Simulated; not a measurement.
# Electron–phonon renormalisation of the gap of FeS2 (Marcasite), part 2 of 5

Aim: by how much do lattice vibrations shift the gap of FeS2 (Marcasite) at 0 K and on heating? The cell was relaxed beforehand at this level; its volume lies 5.5 % under that of the starting entry.

DFT LDA, scalar-relativistic, plane waves, PAW.

So far, gap on the ground-state mesh (eV): step 2 (tighter thresholds) 0.962.

The database entry behind the starting cell differs from later determinations by our own check (an axis about 0.6 % short against later determinations), so it need not match the best structure at ambient conditions.

### Step 4. Linear response at Γ

The response to fields and displacements at Γ gives ε∞, the Born charges and the optical modes.

The input, input.yaml:

```yaml
crystal:
  lattice:
    - [4.3345402611, 0.0, 0.0]
    - [0.0, 5.2942397825, 0.0]
    - [0.0, 0.0, 3.3196632678]
  atoms:
    - { symbol: Fe, position: [0.0, 0.0, 0.0] }
    - { symbol: Fe, position: [0.5, 0.5, 0.5] }
    - { symbol: S, position: [0.2077948612, 0.3739180694, 0.0] }
    - { symbol: S, position: [0.2922051388, 0.8739180694, 0.5] }
    - { symbol: S, position: [0.7922051388, 0.6260819306, 0.0] }
    - { symbol: S, position: [0.7077948612, 0.1260819306, 0.5] }
kpoints:
  mp_grid: { grid: [6, 6, 8] }
hamiltonian:
  xc: lda
scf:
  occupations: { method: fixed }
output:
  eigenvalues: true
phonons:
  method: dfpt
  dielectric: true
  rigid_motions: translations
```

Command:

```sh
$ dft run input.yaml --threads 16 --pin off --max-ram 61440MiB --backend cuda --events-out ev --progress --plain --runs-dir out
```

Numbers of over 12 decimals in the logs are rounded to 6 here.

Log:

```text
[...]
Crystal: 6 atoms, lattice volume = 76.180 Å³
Basis set: ecut = 420 eV, 1497 PW (Γ), exchange–correlation on 60×72×48 points (8 copies of the dense FFT grid, shifted against one another)
Bands: 34, of which v1, the nominal top of the filled ones, is band 28 counted from 1 (27 counted from 0)
Symmetry: 8 space group operations
k-points: 148 of 288 (irreducible under 1 space group operation, time reversal used)
[...]
SCF iter   1: F=—  HF=-12322.858241 eV  |F-HF|=—  |Δ(HF+E_count)|=         —  Δρ=1.09e-2  dr2=4.73e-2  ethr=1.77e-3  ⟨swp⟩=4.9  Hψ=18082  notcnv=0  defer=560
[...]
SCF iter   2: F=—  HF=-12322.848355 eV  |F-HF|=—  |Δ(HF+E_count)|=   9.89e-3  Δρ=8.64e-3  dr2=2.41e-2  ethr=8.45e-5  ⟨swp⟩=2.1  Hψ=6719  notcnv=0  defer=590
[...]
SCF iter  11: F=-12322.843641 eV  HF=-12322.843641 eV  |F-HF|=1.82e-12  |Δ(HF+E_count)|=  2.55e-11  Δρ=1.00e-7  dr2=6.71e-12  ethr=1.00e-12  ⟨swp⟩=10.4  Hψ=28695  notcnv=0
SCF 1 converged in 11 iterations: F = -12322.843641 eV  dr2 = 6.71e-12
[...]
NSCF: frozen V_eff on 80 k-points
[...]
DFPT response loops at q = (0, 0, 0) (fractional): preconditioner auto → Resta (q_TF=auto, 2.592 Å⁻¹)  ε∞=7.9 (no band partly filled); β = 1.00, the filter's whole step (`scf.mixing.beta` (0.50) is not read by the response loops at its default; to damp them type it under 1.00, their step now; it binds the ground state too); Anderson in place of MSR1; while a model of the screening serves, it and β = 1 on shorter waves in the place of filter and β
[...]
DFPT response loops at Γ: preconditioner auto → Resta (q_TF=auto, 2.592 Å⁻¹)  ε∞=7.9 (no band partly filled); β = 1.00, the filter's whole step (`scf.mixing.beta` (0.50) is not read by the response loops at its default; to damp them type it under 1.00, their step now; it binds the ground state too); Broyden in place of MSR1
── the response to a field inside a basis, on 10×8×12 k-points: an SCF that follows is theirs, and a resumed run solves both again ──
[...]
Bands: 29, of which v1, the nominal top of the filled ones, is band 28 counted from 1 (27 counted from 0)
k-points: 120 of 960
[...]
Eigensolver: Dense (120 Hₖ)
SCF iter   1: F=—  HF=-12322.822062 eV  |F-HF|=—  |Δ(HF+E_count)|=         —  Δρ=2.30e-4  dr2=6.53e-6  ethr=1.00e-1
[...]
SCF 1 converged in 5 iterations: F = -12322.822066 eV  dr2 = 1.29e-8
[...]
SCF converged after 11 iterations
[...]
--- Phonons (Γ-DFPT): 6 representative perturbations + reference (Σ response iterations 34) ---
  k mesh reduced under 1 symmetry operation, with k and −k counted as one. Each operation leaves every solved perturbation unchanged. A smaller set is not considered because the run solves the response to a homogeneous field
  ASR residual: 4.529e-5 → 0.000e0 eV/Å²; symmetrization residual: 4.815e-10 eV/Å²
  ASR residual per site (eV/Å²): 4.53e-5 4.53e-5 1.45e-5 1.45e-5 1.45e-5 1.45e-5
  Γ frequencies (cm⁻¹): 0.00 0.00 0.00 214.81 266.84 314.67 332.58 339.49 343.66 344.15 381.99 401.12 403.57 406.16 409.98 424.10 431.05 496.72
  ε∞ (high-frequency dielectric tensor):
       21.348169     0.000000     0.000000
        0.000000    20.111934     0.000000
        0.000000     0.000000    18.669492
  ε⁰ (static dielectric tensor: ions relaxed, cell fixed):
       29.293121    -0.000000    -0.000000
       -0.000000    28.816671    -0.000000
       -0.000000    -0.000000    22.856870
  ε⁰ − ε∞ (ionic part):
        7.944952    -0.000000    -0.000000
       -0.000000     8.704737    -0.000000
       -0.000000    -0.000000     4.187378
  softest optical mode at Γ: 214.81 cm⁻¹; the repairs (sum rule, projections) moved no ω² at Γ by more than (0.52 cm⁻¹)²
  Born effective charges Z* (e; rows j = field, columns β = displacement):
    site 0:
        -5.07721   -0.71791    0.00000
        -0.70731   -5.72625    0.00000
         0.00000    0.00000   -4.23991
    site 1:
        -5.07721    0.71791    0.00000
         0.70731   -5.72625    0.00000
         0.00000    0.00000   -4.23991
    site 2:
         2.53860   -0.21960    0.00000
        -0.27965    2.86313    0.00000
         0.00000    0.00000    2.11996
    site 3:
         2.53860    0.21960    0.00000
         0.27965    2.86313    0.00000
         0.00000    0.00000    2.11996
    site 4:
         2.53860   -0.21960    0.00000
        -0.27965    2.86313    0.00000
         0.00000    0.00000    2.11996
    site 5:
         2.53860    0.21960    0.00000
         0.27965    2.86313    0.00000
         0.00000    0.00000    2.11996
  Z* charge neutrality: 3.136e-3 e pre-enforcement
  solved inside a basis spanned on kpoints, on 10×8×12 k-points, its susceptibility summed on 10×8×14: ε∞ is read to err by 6.8e-2, Z* by 2.1e-2 e (field_mesh: kpoints solves on kpoints); Z* is corrected for what the basis lacks
  optical modes at Γ without the LO–TO term, one row a degenerate level:
      ω (cm⁻¹)  modes    IR ((D/Å)²/amu)
        214.81      1             0.0000
        266.84      1             0.0363
        314.67      1             6.9793
        332.58      1             0.0000
        339.49      1             8.0939
        343.66      1             0.0000
        344.15      1             0.0000
        381.99      1            11.2194
        401.12      1             0.0000
        403.57      1            22.2151
        406.16      1             0.0000
        409.98      1             0.0000
        424.10      1            43.1968
[...]
optical modes at Γ + LO–TO along q̂ = [1.0000, 0.0000, 0.0000]:
      ω (cm⁻¹)  modes    IR ((D/Å)²/amu)
[...]
optical modes at Γ + LO–TO along q̂ = [0.0000, 1.0000, 0.0000]:
      ω (cm⁻¹)  modes    IR ((D/Å)²/amu)
[...]
optical modes at Γ + LO–TO along q̂ = [0.0000, 0.0000, 1.0000]:
      ω (cm⁻¹)  modes    IR ((D/Å)²/amu)
[...]
332.58      1             0.0000
        339.49      1             8.0939
        343.66      1             0.0000
        344.15      1             0.0000
        381.99      1            11.2194
        401.12      1             0.0000
        403.57      1            22.2151
        406.16      1             0.0000
        409.98      1             0.0000
        424.10      1            43.1968
        476.95      1            27.7897
        496.72      1             0.0000
```

The job ended after 12 s (1 × NVIDIA GB200 with 16 threads of Arm Neoverse V2, shared host; peak memory 3.1 GiB).

Numbers from this step:

```yaml
point_group: mmm
```

ε∞:

```
21.35  0.00  0.00
 0.00 20.11  0.00
 0.00  0.00 18.67
```

ε₀ (ions relaxed, fixed cell):

```
29.29  0.00  0.00
 0.00 28.82  0.00
 0.00  0.00 22.86
```

Born charge (rows field, columns displacement) (e), principal values of the symmetric part by kind of site:

| atom | atoms with these values | low | middle | high | mean |
| --- | --- | --- | --- | --- | --- |
| Fe1 | 2 | -6.18 | -4.62 | -4.24 | -5.01 |
| S3 | 4 | 2.12 | 2.40 | 3.00 | 2.51 |

In full for S3:

```
 2.54 -0.22  0.00
-0.28  2.86  0.00
 0.00  0.00  2.12
```

No LO-TO term; unit eigenvectors of the mass-weighted matrix. The modes at Γ (shares of kinetic energy by element, %):

| mode | frequency (cm⁻¹) | symmetry | Fe % | S % |
| --- | --- | --- | --- | --- |
| 1 | 0.0 | - | 47 | 53 |
| 2 | 0.0 | - | 47 | 53 |
| 3 | 0.0 | - | 47 | 53 |
| 4 | 214.8 | Au | 74 | 26 |
| 5 | 266.8 | B2u | 64 | 36 |
| 6 | 314.7 | B3u | 85 | 15 |
| 7 | 332.6 | Ag | 0 | 100 |
| 8 | 339.5 | B2u | 40 | 60 |
| 9 | 343.7 | - | 0 | 100 |
| 10 | 344.1 | - | 0 | 100 |
| 11 | 382.0 | B3u | 28 | 72 |
| 12 | 401.1 | Au | 26 | 74 |
| 13 | 403.6 | B3u | 40 | 60 |
| 14 | 406.2 | Ag | 0 | 100 |
| 15 | 410.0 | B1g | 0 | 100 |
| 16 | 424.1 | B2u | 50 | 50 |
| 17 | 431.1 | B1u | 53 | 47 |
| 18 | 496.7 | B1g | 0 | 100 |

Displacements in mode 4 (214.8 cm⁻¹), the largest set to 1:
```
Fe1  0.00  0.00  1.00
Fe2  0.00  0.00 -1.00
S3   0.00  0.00 -0.55
S4   0.00  0.00  0.55
S5   0.00  0.00 -0.55
S6   0.00  0.00  0.55
```

Displacements in mode 8 (339.5 cm⁻¹), the largest set to 1:
```
Fe1  0.84  0.31  0.00
Fe2 -0.84  0.31  0.00
S3   1.00 -0.27  0.00
S4  -1.00 -0.27  0.00
S5   1.00 -0.27  0.00
S6  -1.00 -0.27  0.00
```

The ions raise the dielectric constant from 20.0 to 27.0, as means over the axes. At Γ itself the modes leave out the LO-TO term; with it the longitudinal polar modes lie above their transverse partners. The program warns that the force constants are not converged on this k-mesh, which bears on the modes and on the static constant.

### Step 5. Phonons, k-mesh 6×6×8, q mesh 1×1×2

Edit input.yaml of step 4 so:

```diff
@@ -22,3 +22,9 @@
   method: dfpt
-  dielectric: true
-  rigid_motions: translations
+  qmesh: [1, 1, 2]
+  temperatures: { t_max: 1000, t_step: 50 }
+  qpath:
+    path:
+      - [[0.0, 0.0, 0.0], [0.0, 0.0, 0.5], [0.5, 0.0, 0.5], [0.5, 0.0, 0.0], [0.0, 0.0, 0.0], [0.0, 0.5, 0.0], [0.0, 0.5, 0.5], [0.5, 0.5, 0.5], [0.5, 0.5, 0.0], [0.0, 0.5, 0.0]]
+      - [[0.5, 0.0, 0.0], [0.5, 0.5, 0.0]]
+      - [[0.0, 0.5, 0.5], [0.0, 0.0, 0.5]]
+    npoints: 10
```

Log:

```text
[...]
GPU FFT provider: cuFFT
GPU libraries: cuBLAS 13.8.1, cuFFT 12.4.0, cuSOLVER 12.3.2
[...]
Crystal: 6 atoms, lattice volume = 76.180 Å³
Basis set: ecut = 420 eV, 1497 PW (Γ), exchange–correlation on 60×72×48 points (8 copies of the dense FFT grid, shifted against one another)
Bands: 34, of which v1, the nominal top of the filled ones, is band 28 counted from 1 (27 counted from 0)
Symmetry: 8 space group operations
k-points: 80 of 288
[...]
GPU buffer pool allocated for 25920 grid points (all kernels)
[...]
SCF iter   1: F=—  HF=-12322.858252 eV  |F-HF|=—  |Δ(HF+E_count)|=         —  Δρ=1.09e-2  dr2=4.72e-2  ethr=1.77e-3  ⟨swp⟩=4.8  Hψ=9866  notcnv=0  defer=297
[...]
SCF iter  11: F=-12322.843641 eV  HF=-12322.843641 eV  |F-HF|=0.00e0  |Δ(HF+E_count)|=  2.18e-11  Δρ=9.38e-8  dr2=5.75e-12  ethr=1.00e-12  ⟨swp⟩=9.1  Hψ=15692  notcnv=0
SCF 1 converged in 11 iterations: F = -12322.843641 eV  dr2 = 5.75e-12
[...]
SCF converged after 11 iterations
Free energy (F): -12322.843641 eV
[...]
Internal energy: -12322.843641 eV  (E = F + TS)
E sigma→0 (E₀):  -12322.843641 eV
Fermi energy:    13.438694 eV
[...]
--- Band table (eV; the first three rows and the last of 80) ---
  k-point 0: bands = [... 24 lower, 12.3602, 12.5360, 12.5380, 12.9116, 14.5397, 15.0105, 16.3247, 16.7877, ... 2 higher]
  k-point 1: bands = [... 24 lower, 12.3904, 12.4660, 13.0984, 13.1356, 14.7877, 15.0731, 16.1525, 16.5686, ... 2 higher]
  k-point 2: bands = [... 24 lower, 12.3051, 12.3543, 13.2830, 13.4136, 15.0604, 15.2012, 15.2455, 16.1844, ... 2 higher]
  k-point 79: bands = [... 24 lower, 12.7401, 12.7401, 12.9978, 12.9978, 15.0736, 15.0736, 15.7307, 15.7307, ... 2 higher]
[...]
ASR residual: 3.712e-5 → 0.000e0 eV/Å²; symmetrization residual: 7.114e-10 eV/Å²
  ASR residual per site (eV/Å²): 3.71e-5 3.71e-5 1.21e-5 1.21e-5 1.21e-5 1.21e-5
[...]
--- Phonons (arbitrary-q DFPT): 2 irreducible q on the 1×1×2 mesh ---
  q = [0.0000, 0.0000, 0.0000] (star 1, of the zone-centre solve; hermiticity 6.71e-11, symmetrization 2.77e-13): -0.00 -0.00 0.00 214.81 266.84 314.67 332.58 339.49 343.66 344.15 381.99 401.12 403.57 406.16 409.98 424.10 431.05 496.72
  q = [0.0000, 0.0000, -0.5000] (star 1, 6 solved perturbations in 540 linear systems a pass and spin channel, the states on 80 of 288 k-point pairs; hermiticity 2.20e-11, symmetrization 3.34e-13): 230.99 230.99 265.12 265.12 326.47 326.47 328.12 328.12 357.62 357.62 369.30 369.30 393.42 393.42 409.85 409.85 450.27 450.27
  sum rule: each row above includes the acoustic sum rule's correction from the zone centre's row sums; it moved no ω² by more than (0.43 cm⁻¹)²
  mesh force constants: q→R imaginary residual 0.00e0; ASR residual 3.712e-5 → 0.000e0 eV/Å²; symmetrization residual 1.776e-15 eV/Å²
  interpolated dispersion: 113 rows × 18 modes
  density of states and harmonic sums: on the 14×12×20 q-mesh, interpolated from the force constants of a 1×1×2 supercell (no non-analytic term)
  largest difference from the sums on the solved wave vectors: F 2.17e-1 eV, S 3.46e-4 and C_V 1.29e-4 eV/K
  zero-point energy: 0.375346 eV/cell   skipped modes (ω ≤ 0): 3   left out of the sums: 4.96e-5 of the cell's modes: C_V's classical limit lies that fraction below 3 k_B per atom; for a crystal, a wire or a layer, F and S can be off by more, and a phonons.interpolated_qmesh denser along its periods is the remedy for the sampling
```

Wall time 4.1 s (1 × NVIDIA GB200 with 16 threads); peak memory 2.6 GiB; 11 s of CPU time.

Numbers from this step:

```
lowest frequency on the path                            : 0 cm⁻¹
zero point energy                                       : 0.3753 eV/cell
unstable on mesh                                        : no
share of imaginary modes                                : 0
highest frequency on the path or at a solved wavevector : 496.7 cm⁻¹
mean frequency                                          : 336.4 cm⁻¹
mean sound speed                                        : 5.875 km/s
Debye temperature (second moment)                       : 646 K, from the second moment of the spectrum
logarithmic mean frequency                              : 322.2 cm⁻¹
```

No LO-TO term. Phonon branches along the path, in cm⁻¹:

| point | branch 1 | branch 2 | branch 3 | branch 4 | branch 15 | branch 16 | branch 17 | branch 18 |
| --- | --- | --- | --- | --- | --- | --- | --- | --- |
| Γ | 0 | 0 | 0 | 215 | 410 | 424 | 431 | 497 |
| halfway | 117 | 153 | 200 | 292 | 410 | 417 | 446 | 472 |
| X | 231 | 231 | 265 | 265 | 410 | 410 | 450 | 450 |
| halfway | 228 | 228 | 265 | 265 | 407 | 407 | 443 | 443 |
| S | 226 | 226 | 264 | 264 | 419 | 419 | 429 | 429 |
| halfway | 216 | 216 | 238 | 238 | 416 | 416 | 453 | 453 |
| Y | 153 | 153 | 202 | 202 | 420 | 420 | 476 | 476 |
| halfway | 82 | 106 | 122 | 199 | 420 | 428 | 443 | 493 |
| Γ | 0 | 0 | 0 | 215 | 410 | 424 | 431 | 497 |
| halfway | 75 | 85 | 124 | 194 | 407 | 426 | 447 | 493 |
| Z | 143 | 143 | 165 | 165 | 414 | 414 | 476 | 476 |
| halfway | 212 | 212 | 230 | 230 | 417 | 417 | 466 | 466 |
| U | 267 | 267 | 269 | 269 | 399 | 399 | 464 | 464 |
| halfway | 268 | 268 | 270 | 270 | 398 | 398 | 459 | 459 |
| R | 269 | 269 | 270 | 270 | 403 | 403 | 453 | 453 |
| halfway | 242 | 242 | 260 | 260 | 418 | 418 | 469 | 469 |
| T | 164 | 164 | 239 | 239 | 423 | 423 | 487 | 487 |
| halfway | 153 | 153 | 195 | 195 | 419 | 419 | 482 | 482 |
| Z | 143 | 143 | 165 | 165 | 414 | 414 | 476 | 476 |
| jump to Y | 153 | 153 | 202 | 202 | 420 | 420 | 476 | 476 |
| halfway | 158 | 158 | 226 | 226 | 422 | 422 | 482 | 482 |
| T | 164 | 164 | 239 | 239 | 423 | 423 | 487 | 487 |
| jump to U | 267 | 267 | 269 | 269 | 399 | 399 | 464 | 464 |
| halfway | 243 | 243 | 271 | 271 | 406 | 406 | 458 | 458 |
| X | 231 | 231 | 265 | 265 | 410 | 410 | 450 | 450 |

The phonon density of states has structure finer than the step of the table below, so its rows give means over 20 cm⁻¹, whole bins alone (the curve runs from 2.5 to 498 cm⁻¹). Peaks (cm⁻¹: height): 272.5: 0.0662, 317.5: 0.0678, 352.5: 0.0924, 377.5: 0.111, 407.5: 0.136, 457.5: 0.0540.

Tetrahedra on 14 12 20, mean over bins of 5 cm⁻¹. Table of phonon density of states by wavenumber; means over each step:

| wavenumber (cm⁻¹) | phonon density of states (1/cm⁻¹/cell) |
| --- | --- |
| 20 | 1.0e-4 |
| 40 | 5.4e-4 |
| 60 | 0.00140 |
| 80 | 0.00256 |
| 100 | 0.00424 |
| 120 | 0.00648 |
| 140 | 0.00974 |
| 160 | 0.0149 |
| 180 | 0.0195 |
| 200 | 0.0252 |
| 220 | 0.0324 |
| 240 | 0.0428 |
| 260 | 0.0546 |
| 280 | 0.0482 |
| 300 | 0.0582 |
| 320 | 0.0590 |
| 340 | 0.0535 |
| 360 | 0.0874 |
| 380 | 0.0895 |
| 400 | 0.106 |
| 420 | 0.0810 |
| 440 | 0.0245 |
| 460 | 0.0471 |
| 480 | 0.0267 |

### Step 6. The crystal at rest, 12 atoms

The undisplaced cell with the same mesh and settings, so that errors cancel in the differences.

System of this step: FeS2 (Marcasite). It takes space group Pnnm (No. 58, orthorhombic). Conventional cell: a = 4.335 Å, b = 5.294 Å, c = 3.320 Å, α = 90.00°, β = 90.00°, γ = 90.00°. Nearest to Fe lie 6 S at 2.17 to 2.19 Å. S has 3 Fe at 2.17 to 2.19 Å and 1 S at 2.24 Å nearest. Farther neighbours and most contacts between anions are not listed.

The input, input.yaml:

```yaml
crystal:
  lattice:
    - [4.3345402611, 0.0, 0.0]
    - [0.0, 5.2942397825, 0.0]
    - [0.0, 0.0, 6.6393265356]
  atoms:
    - { symbol: Fe, position: [0.0, 0.0, 0.0] }
    - { symbol: Fe, position: [0.0, 0.0, 0.5] }
    - { symbol: Fe, position: [0.5, 0.5, 0.25] }
    - { symbol: Fe, position: [0.5, 0.5, 0.75] }
    - { symbol: S, position: [0.2077948612, 0.3739180694, 0.0] }
    - { symbol: S, position: [0.2077948612, 0.3739180694, 0.5] }
    - { symbol: S, position: [0.2922051388, 0.8739180694, 0.25] }
    - { symbol: S, position: [0.2922051388, 0.8739180694, 0.75] }
    - { symbol: S, position: [0.7922051388, 0.6260819306, 0.0] }
    - { symbol: S, position: [0.7922051388, 0.6260819306, 0.5] }
    - { symbol: S, position: [0.7077948612, 0.1260819306, 0.25] }
    - { symbol: S, position: [0.7077948612, 0.1260819306, 0.75] }
kpoints:
  mp_grid: { grid: [4, 3, 3] }
hamiltonian:
  xc: lda
scf:
  occupations: { method: gaussian, width: 0.01 }
  n_extra_bands: 8
output:
  stress: true
  eigenvalues: true
  eigenstates: { kpoints: [[0.602369789, 1.0, 1.0], [0.0, 0.5, 0.0]] }
```

Log:

```text
[...]
GPU FFT provider: cuFFT
GPU libraries: cuBLAS 13.8.1, cuFFT 12.4.0, cuSOLVER 12.3.2
[...]
Crystal: 12 atoms, lattice volume = 152.360 Å³
Basis set: ecut = 420 eV, 2969 PW (Γ)
Bands: 64, of which v1, the nominal top of the filled ones, is band 56 counted from 1 (55 counted from 0)
Symmetry: 16 space group operations
[...]
k-points: 12 of 36
[...]
GPU buffer pool allocated for 48600 grid points (all kernels)
[...]
SCF iter   1: F=—  HF=-24645.713640 eV  |F-HF|=—  |Δ(HF+E_count)|=         —  Δρ=1.08e-2  dr2=9.74e-2  ethr=1.77e-3  ⟨swp⟩=6.1  Hψ=2861  notcnv=0
[...]
SCF iter   7: F=-24645.683596 eV  HF=-24645.683596 eV  |F-HF|=3.29e-8  |Δ(HF+E_count)|=   1.36e-7  Δρ=7.13e-6  dr2=7.63e-8  ethr=8.93e-11  ⟨swp⟩=7.3  Hψ=3555  notcnv=0
SCF 1 converged in 7 iterations: F = -24645.683596 eV  dr2 = 7.63e-8
[...]
SCF converged after 7 iterations
Free energy (F): -24645.683596 eV
[...]
Internal energy: -24645.683596 eV  (E = F + TS)
E sigma→0 (E₀):  -24645.683596 eV
Fermi energy:    13.969538 eV
[...]
--- Stress (GPa, compression-positive) ---
       -0.037741       0.000000       0.000000
       -0.000000       0.037354       0.000000
        0.000000       0.000000       0.015703
  P = ⅓ Tr σ = 0.0051 GPa (0.051 kbar)
--- Band table (eV; the first three rows and the last of 12) ---
  k-point 0: bands = [... 52 lower, 12.5378, 12.9120, 12.9316, 12.9316, 14.5398, 15.0110, 15.0904, 15.0904, ... 4 higher]
  k-point 1: bands = [... 52 lower, 13.1889, 13.1970, 13.2924, 13.3175, 14.8808, 14.8994, 15.1160, 15.1806, ... 4 higher]
  k-point 2: bands = [... 52 lower, 12.8411, 12.9674, 12.9674, 13.0558, 14.5140, 14.5315, 14.5315, 14.7166, ... 4 higher]
  k-point 11: bands = [... 52 lower, 12.9623, 12.9623, 12.9870, 12.9870, 15.0475, 15.0475, 15.1840, 15.1840, ... 4 higher]
```

Run time: 1.8 s. Hardware: 1 × NVIDIA GB200 with 16 threads; peak memory 1.1 GiB.

This step gave:

```
free energy     : -24645.6836 eV
pressure        : 0.005105 GPa
energy per atom : -2053.8070 eV
```

From the run's Fermi level; bands 1 to 56 are filled. Levels at the listed points:

| k1 | k2 | k3 | band 54 (eV) | band 55 (eV) | band 56 (eV) | band 57 (eV) | band 58 (eV) | band 59 (eV) |
| --- | --- | --- | --- | --- | --- | --- | --- | --- |
| 0.6024 | 1 | 1 | -0.9455 | -0.9455 | -0.4651 | 1.025 | 1.025 | 1.292 |
| 0 | 0.5 | 0 | -0.9946 | -0.91 | -0.91 | 0.4326 | 0.4326 | 0.6285 |

The run ends at a pressure of 0.01 GPa.

[end of part 2 of 5]

[Launcher and loader lines and one remark on files are left out of these logs.]

[Logs are printed without paths, hosts, clocks, repeated set-up lines and the standing remarks that a program may print on its own settings, such as how far it seeks lower states.]

[Hosts, paths, dates, database ids (printed as entryN), source tags and the programs' standing remarks are cut or masked in the printed files.]
